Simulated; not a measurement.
# Angle-resolved view of the (211) face of fcc Sr (16-atom slab), part 2 of 2

How far below the vacuum do the levels of the (211) face of fcc Sr (16-atom slab) lie, and where along the normal do they sit?

DFT, PBEsol, plane-wave PAW, default files, scalar-relativistic.

So far. Step 2 (The crystal that the slab is cut from): The run ends at a pressure of -0.86 GPa.

## (3) Bands by layer (continued)

Peaks of A(k,E) at the labelled points: for each region the eleven nearest the zero at most, each over 6 % of that point's highest, and the highest may be left out; weight and spread sum the levels within three half widths or 0.3 eV, so near peaks share levels. Peaks of the spectral function, the first 40 of 165 rows:

```
point  weight on  E (eV)  A (1/eV)  weight near the peak  rms spread of levels (eV)
(½,0)      total   -1.22     14.98                     6                       0.18
(½,0)      total   -0.94     14.13                     4                      0.144
(½,0)      total    -0.6     27.89                    10                      0.111
(½,0)      total   -0.38     26.44                    10                      0.111
(½,0)      total     0.1     22.53                    10                      0.113
(½,0)      total    0.32     28.05                    14                      0.156
(½,0)      total    0.44     23.95                    12                      0.147
(½,0)      total     0.5     21.93                    14                      0.176
(½,0)      total     0.7     22.03                    12                      0.195
(½,0)      total    0.96     28.86                    10                      0.151
(½,0)      total    1.08      18.1                     8                      0.132
(½,0)        top   -1.22     2.679                 0.994                      0.172
(½,0)        top   -0.94     3.158                 0.839                      0.144
(½,0)        top    -0.6      4.67                 1.798                      0.109
(½,0)        top   -0.36     5.426                 1.798                      0.109
(½,0)        top    0.06     4.089                 1.668                      0.102
(½,0)        top     0.1     4.082                 1.668                      0.102
(½,0)        top    0.24     5.151                 2.971                       0.17
(½,0)        top    0.52     7.171                 3.561                      0.182
(½,0)        top    0.74     7.433                 2.962                      0.159
(½,0)        top    0.96     3.161                 2.003                       0.15
(½,0)        top    1.08      2.99                 1.077                      0.132
(½,0)     middle   -1.36      6.12                 1.177                       0.06
(½,0)     middle   -1.22      2.59                 1.861                      0.199
(½,0)     middle   -0.94      4.72                  0.95                       0.13
(½,0)     middle   -0.62     9.041                 2.853                      0.116
(½,0)     middle   -0.38     7.602                 2.853                      0.116
(½,0)     middle     0.1     6.793                  3.29                       0.12
(½,0)     middle    0.34      10.1                 3.811                      0.136
(½,0)     middle    0.68     5.154                 2.998                      0.195
(½,0)     middle    0.96     11.93                 3.017                      0.136
(½,0)     middle    1.08     5.418                  2.94                      0.129
(½,0)     middle    1.28     5.158                 2.442                      0.146
    Γ      total   -1.14     8.069                     5                      0.207
    Γ      total   -0.94     9.687                     5                      0.164
    Γ      total   -0.88     9.976                     5                      0.164
    Γ      total   -0.72      11.2                     4                       0.11
    Γ      total    0.14     14.23                     6                      0.109
    Γ      total    0.34      21.4                     9                      0.165
    Γ      total    0.66     19.81                    10                      0.167
```

The DOS has structure finer than the step of the table below, so its rows give means over 1 eV, whole bins alone (the curve runs from -21.1 to 2.17 eV). Peaks (eV: height): total -18.5: 180, 0.5: 43.5; Sr 4d* 0.5: 42.3; Sr 5s -0.8: 11.8; Sr 5p -1.3: 0.110; Sr 4p -18.5: 180.

* holds the states left over by the projection beside any projected weight of its own. Table of DOS by E, zero at the Fermi level; means over each step; values in states/eV/cell:

```
E (eV)   total  Sr 4d*   Sr 5s    Sr 5p   Sr 4p
   -20  0.0189       0  4.0e-5        0  0.0189
   -19    62.5       0   0.173        0    62.3
   -18    33.5       0  0.0717        0    33.4
   -17       0       0       0        0       0
   -16       0       0       0        0       0
   -15       0       0       0        0       0
   -14       0       0       0        0       0
   -13       0       0       0        0       0
   -12       0       0       0        0       0
   -11       0       0       0        0       0
   -10       0       0       0        0       0
    -9       0       0       0        0       0
    -8       0       0       0        0       0
    -7       0       0       0        0       0
    -6       0       0       0        0       0
    -5       0       0       0        0       0
    -4   0.160  2.1e-4   0.159   5.3e-4       0
    -3    3.47  0.0228    3.41   0.0361       0
    -2    7.37   0.269    7.00   0.0948       0
    -1    13.6    2.48    11.0   0.0829       0
     0    24.9    20.5    4.32   0.0162       0
     1    34.3    33.6   0.686  0.00661       0
```

Simulated valence spectra by photon energy, shown to 13 eV, since a deeper line would dwarf them at some energies; the 100 % can be that line's tail at the edge; this run's widths, added to any smearing of the DOS itself: Gaussian 0.3 eV, Lorentzian 0.2 eV plus 0.08 an eV of depth. Table of intensity by binding energy, zero at the Fermi level; values in % of the maximum within 13 eV:

```
binding energy (eV)  21.2 eV  60 eV  150 eV  1486.7 eV  9251.7 eV
               -1.0     2.36   5.41    4.18       7.33       4.72
               -0.5     7.40   9.61    9.20       12.0       7.75
                0.0     77.0   54.9    72.2       64.5       34.5
                0.5     76.4   97.9    92.7       99.8       87.4
                1.0     37.4   92.2    67.2       88.3       98.9
                1.5     16.0   72.6    44.9       67.1       82.5
                2.0     7.15   54.9    31.1       50.5       63.9
                2.5     3.60   40.3    22.1       38.5       48.2
                3.0     1.93   26.7    14.7       27.8       33.1
                3.5    0.994   14.3    8.13       17.3       17.7
                4.0    0.529   7.98    4.57       11.3       8.41
                4.5    0.357   6.62    3.77       10.2       6.29
                5.0    0.266   6.36    3.60       10.2       5.78
                5.5    0.209   6.44    3.63       10.6       5.71
                6.0    0.169   6.69    3.76       11.3       5.85
                6.5    0.140   7.07    3.96       12.0       6.13
                7.0    0.118   7.54    4.21       13.0       6.50
                7.5    0.100   8.12    4.53       14.1       6.98
                8.0   0.0868   8.81    4.91       15.3       7.55
                8.5   0.0758   9.62    5.35       16.8       8.23
                9.0   0.0668   10.6    5.87       18.5       9.04
                9.5   0.0594   11.7    6.49       20.6      10.00
               10.0   0.0531   13.0    7.23       22.9       11.1
               10.5   0.0478   14.6    8.10       25.8       12.5
               11.0   0.0432   16.5    9.15       29.2       14.1
               11.5        -   18.7    10.4       33.4       16.1
               12.0        -   21.5    12.0       38.5       18.6
               12.5        -   25.0    14.0       44.9       21.7
```

Maxima picked by a test of local sharpness, so broad peaks and shoulders can be missing; peaks within 0.45 eV of a curve's cut are left out. Valence peaks, by row:

```
photon energy (eV)  binding energy (eV)  height (% of the maximum within 13 eV)  main shell  its share (%)
              21.2                  0.2                                     100      Sr 4d*           98.6
                60                 18.8                                    1229       Sr 4p          99.95
                60                 0.65                                     100       Sr 5s           74.3
               150                 18.7                                   678.1       Sr 4p          99.95
               150                 0.25                                     100      Sr 4d*          74.17
              1487                 18.6                                    2184       Sr 4p          99.97
              1487                 0.55                                     100       Sr 5s          58.47
              9252                 18.6                                    1051       Sr 4p          99.92
              9252                 0.85                                     100       Sr 5s          95.65
```

The planar mean, electrostatic potential oscillates, so the rows of the table below give means over windows of 1.17 Å about each position, cut where the curve ends. Its first 14 maxima inside the range that stand out by 2 % of the span (Å: eV): 7.5: -4.02, 8.6: -3.89, 9.8: -3.10, 11.0: -3.40, 12.2: -3.74, 13.3: -2.98, 14.6: -3.00, 15.8: -2.96, 17.0: -3.00, 18.3: -2.98, 19.5: -3.74, 20.6: -3.40, 21.8: -3.10, 23.0: -3.89. Its first 14 minima: 7.0: -4.77, 8.1: -5.34, 9.2: -4.93, 10.4: -4.83, 11.6: -5.01, 12.7: -4.91, 13.9: -4.72, 15.2: -4.74, 16.4: -4.74, 17.7: -4.72, 18.9: -4.91, 20.1: -5.01, 21.2: -4.83, 22.4: -4.93.

From the Fermi level. Table of planar mean, electrostatic potential by z; means over each step:

z (Å), planar mean, electrostatic potential (eV) and a bar from the least value:
```
     0.58       2.52 ##############################
     1.75       2.52 ##############################
     2.92       2.51 ##############################
     4.09       2.44 ##############################
     5.26       1.93 ############################
     6.43      -1.74 ############
     7.60      -4.63 
     8.77      -4.49 #
     9.95      -3.97 ###
    11.11      -4.19 ##
    12.29      -4.37 #
    13.45      -3.87 ###
    14.62      -3.82 ###
    15.79      -3.83 ###
    16.96      -3.82 ###
    18.13      -3.87 ###
    19.30      -4.36 #
    20.48      -4.20 ##
    21.64      -3.98 ###
    22.81      -4.47 #
    23.98      -4.64 
    25.16      -1.93 ###########
    26.32       1.88 ###########################
    27.49       2.44 ##############################
    28.66       2.51 ##############################
    29.84       2.52 ##############################
    31.00       2.52 ##############################
```

Broadened DOS, unweighted empty DOS against E, zero at the Fermi level; read off at these points:

```
E (eV)  broadened DOS, unweighted empty DOS (states/eV/cell)
 -0.93                                                1.9e-4
 -0.82                                               0.00144
 -0.72                                               0.00883
 -0.53                                                 0.182
 -0.42                                                 0.616
 -0.33                                                  1.73
 -0.23                                                  4.07
 -0.12                                                  8.08
 -0.03                                                  13.8
  0.07                                                  20.4
  0.17                                                  27.0
  0.28                                                  32.6
  0.38                                                  36.5
  0.47                                                  38.6
  0.57                                                  39.4
  0.78                                                  38.5
  0.88                                                  37.4
  0.97                                                  35.7
  1.07                                                  33.6
  1.18                                                  31.2
  1.38                                                  26.9
  1.48                                                  25.5
  1.57                                                  24.8
```

Recipe: projected DOS times atomic cross section and asymmetry factor (unpolarised light, 90° from the beam), occupied states only, Fermi edge at 77 K, a Lorentzian width of 0.2 eV growing by 0.08 eV per eV of binding energy, and a resolution of 0.3 eV. Each atom is damped by exp[−depth/(λ cos θ)], θ = 45° from the normal, λ from the universal curve. Curves are cut 10 eV under the photon energy, above any shell that the free atom's threshold puts out of reach, or at the lower edge of the window: 11.2 eV at 21.2 eV, 21.1 eV at 60 eV, 21.1 eV at 150 eV, 21.1 eV at 1486.7 eV and 21.1 eV at 9251.7 eV. A star in tables and legends marks shells that hold the states left over by the projection (5.5 % of the filled ones), a stand-in for orbitals that the files don't project on. Matrix elements of the solid and inelastic losses aren't modelled, nor non-dipole terms, which matter above 3 keV.

Share of each shell in the spectrum's area (%), by photon energy:

```
 shell  21.2 eV  60 eV  150 eV  1486.7 eV  9251.7 eV
 Sr 5s      5.1    4.9     4.5        2.5        7.3
 Sr 4p      0.0   94.0    91.5       96.6       92.5
Sr 4d*     94.7    1.1     4.0        0.9        0.1
```

Cross sections used, in Mb an electron:

```
 shell  21.2 eV  60 eV  150 eV  1486.7 eV  9251.7 eV
 Sr 5s    0.031  0.020  0.0066     1.6e-4     3.8e-6
 Sr 4p        -   0.13   0.046     0.0018     1.5e-5
Sr 4d*      2.5  0.017   0.028     2.4e-4     3.2e-7
```

Regions along c: top from 21.8 to 28.7 Å, middle from 13.0 to 18.7 Å.

States with weight above 0.08 nearest the zero at (½,0) of the zone, within the window kept, -1.4 to 2.5 eV (levels that the program groups as degenerate share a row):

```
E (eV)  weight, total  weight, top  weight, middle
 -0.53           2.00         0.36            0.31
 -0.38           2.00         0.34            0.73
 -0.36           2.00         0.49            0.41
  0.05           2.00         0.40            0.62
  0.11           2.00         0.32            0.61
  0.23           2.00         0.51            0.50
  0.30           2.00         0.34            0.48
  0.35           2.00         0.10            1.08
  0.44           2.00         0.46            0.45
  0.52           2.00         0.84            0.07
```

States with weight above 0.08 nearest the zero at (½,½) of the zone, within the window kept, -1.4 to 2.5 eV (levels that the program groups as degenerate share a row):

```
E (eV)  weight, total  weight, top  weight, middle
 -0.24           2.00         0.41            0.75
  0.02           2.00         0.54            0.44
  0.13           2.00         0.25            0.83
  0.27           2.00         0.53            0.33
  0.34           2.00         0.48            0.26
  0.38           2.00         0.22            0.70
  0.44           2.00         0.41            0.61
  0.49           2.00         0.20            1.01
  0.53           2.00         0.34            0.40
  0.55           2.00         0.58            0.23
```

The largest force component on a free atom is 0.020 eV/Å, so the atoms are at rest for these settings too. At the Fermi level the DOS is 20.92 states/eV a cell.

## (4) What came out

```
work function : 2.52 eV
```

The Fermi level of the (211) face of fcc Sr (16-atom slab) lies 2.52 eV below the vacuum. Only the strongest levels a point were stored, too few to count surface states. At 21.2 eV the valence spectrum has its highest listed peak within 10.8 eV at 0.2 eV (Sr 4d*). At 1486.7 eV the valence spectrum has its highest listed peak within 13 eV at 0.6 eV (Sr 5s), and the deeper Sr 4p line at 18.6 eV is higher still (without the spin–orbit splitting that a measurement shows). The shell named is the one with most of the intensity, cross sections included, not always the one with most states there. The Sr 4d* share drops to 1 % at 60 eV: its radial node makes the dipole matrix element pass through a Cooper minimum near there.

Measured cost of the runs behind these results (PBEsol, Sr, cutoff 420 eV), on shared hosts:

| run | atoms | k-mesh | hardware | wall time |
| --- | --- | --- | --- | --- |
| SCF, states at listed k-points, fields at the nuclei and DOS | 16 | 12×12×1 | 4 threads of Arm Neoverse V2 | 5.1 min |
| SCF | 1 | 6×6×6 | 4 threads of AMD EPYC 9R14 (Zen 4) | 1.3 s |

[Logs are printed without paths, hosts, clocks, repeated set-up lines and the standing remarks that a program may print on its own settings, such as how far it seeks lower states.]

[Hosts, paths, dates, database ids (printed as entryN), source tags and the programs' standing remarks are cut or masked in the printed files.]

[Maps of the electrostatic potential energy from the program leave out the sawtooth potential of an applied field or a dipole correction, so their vacuum need not be flat; work functions include it.]
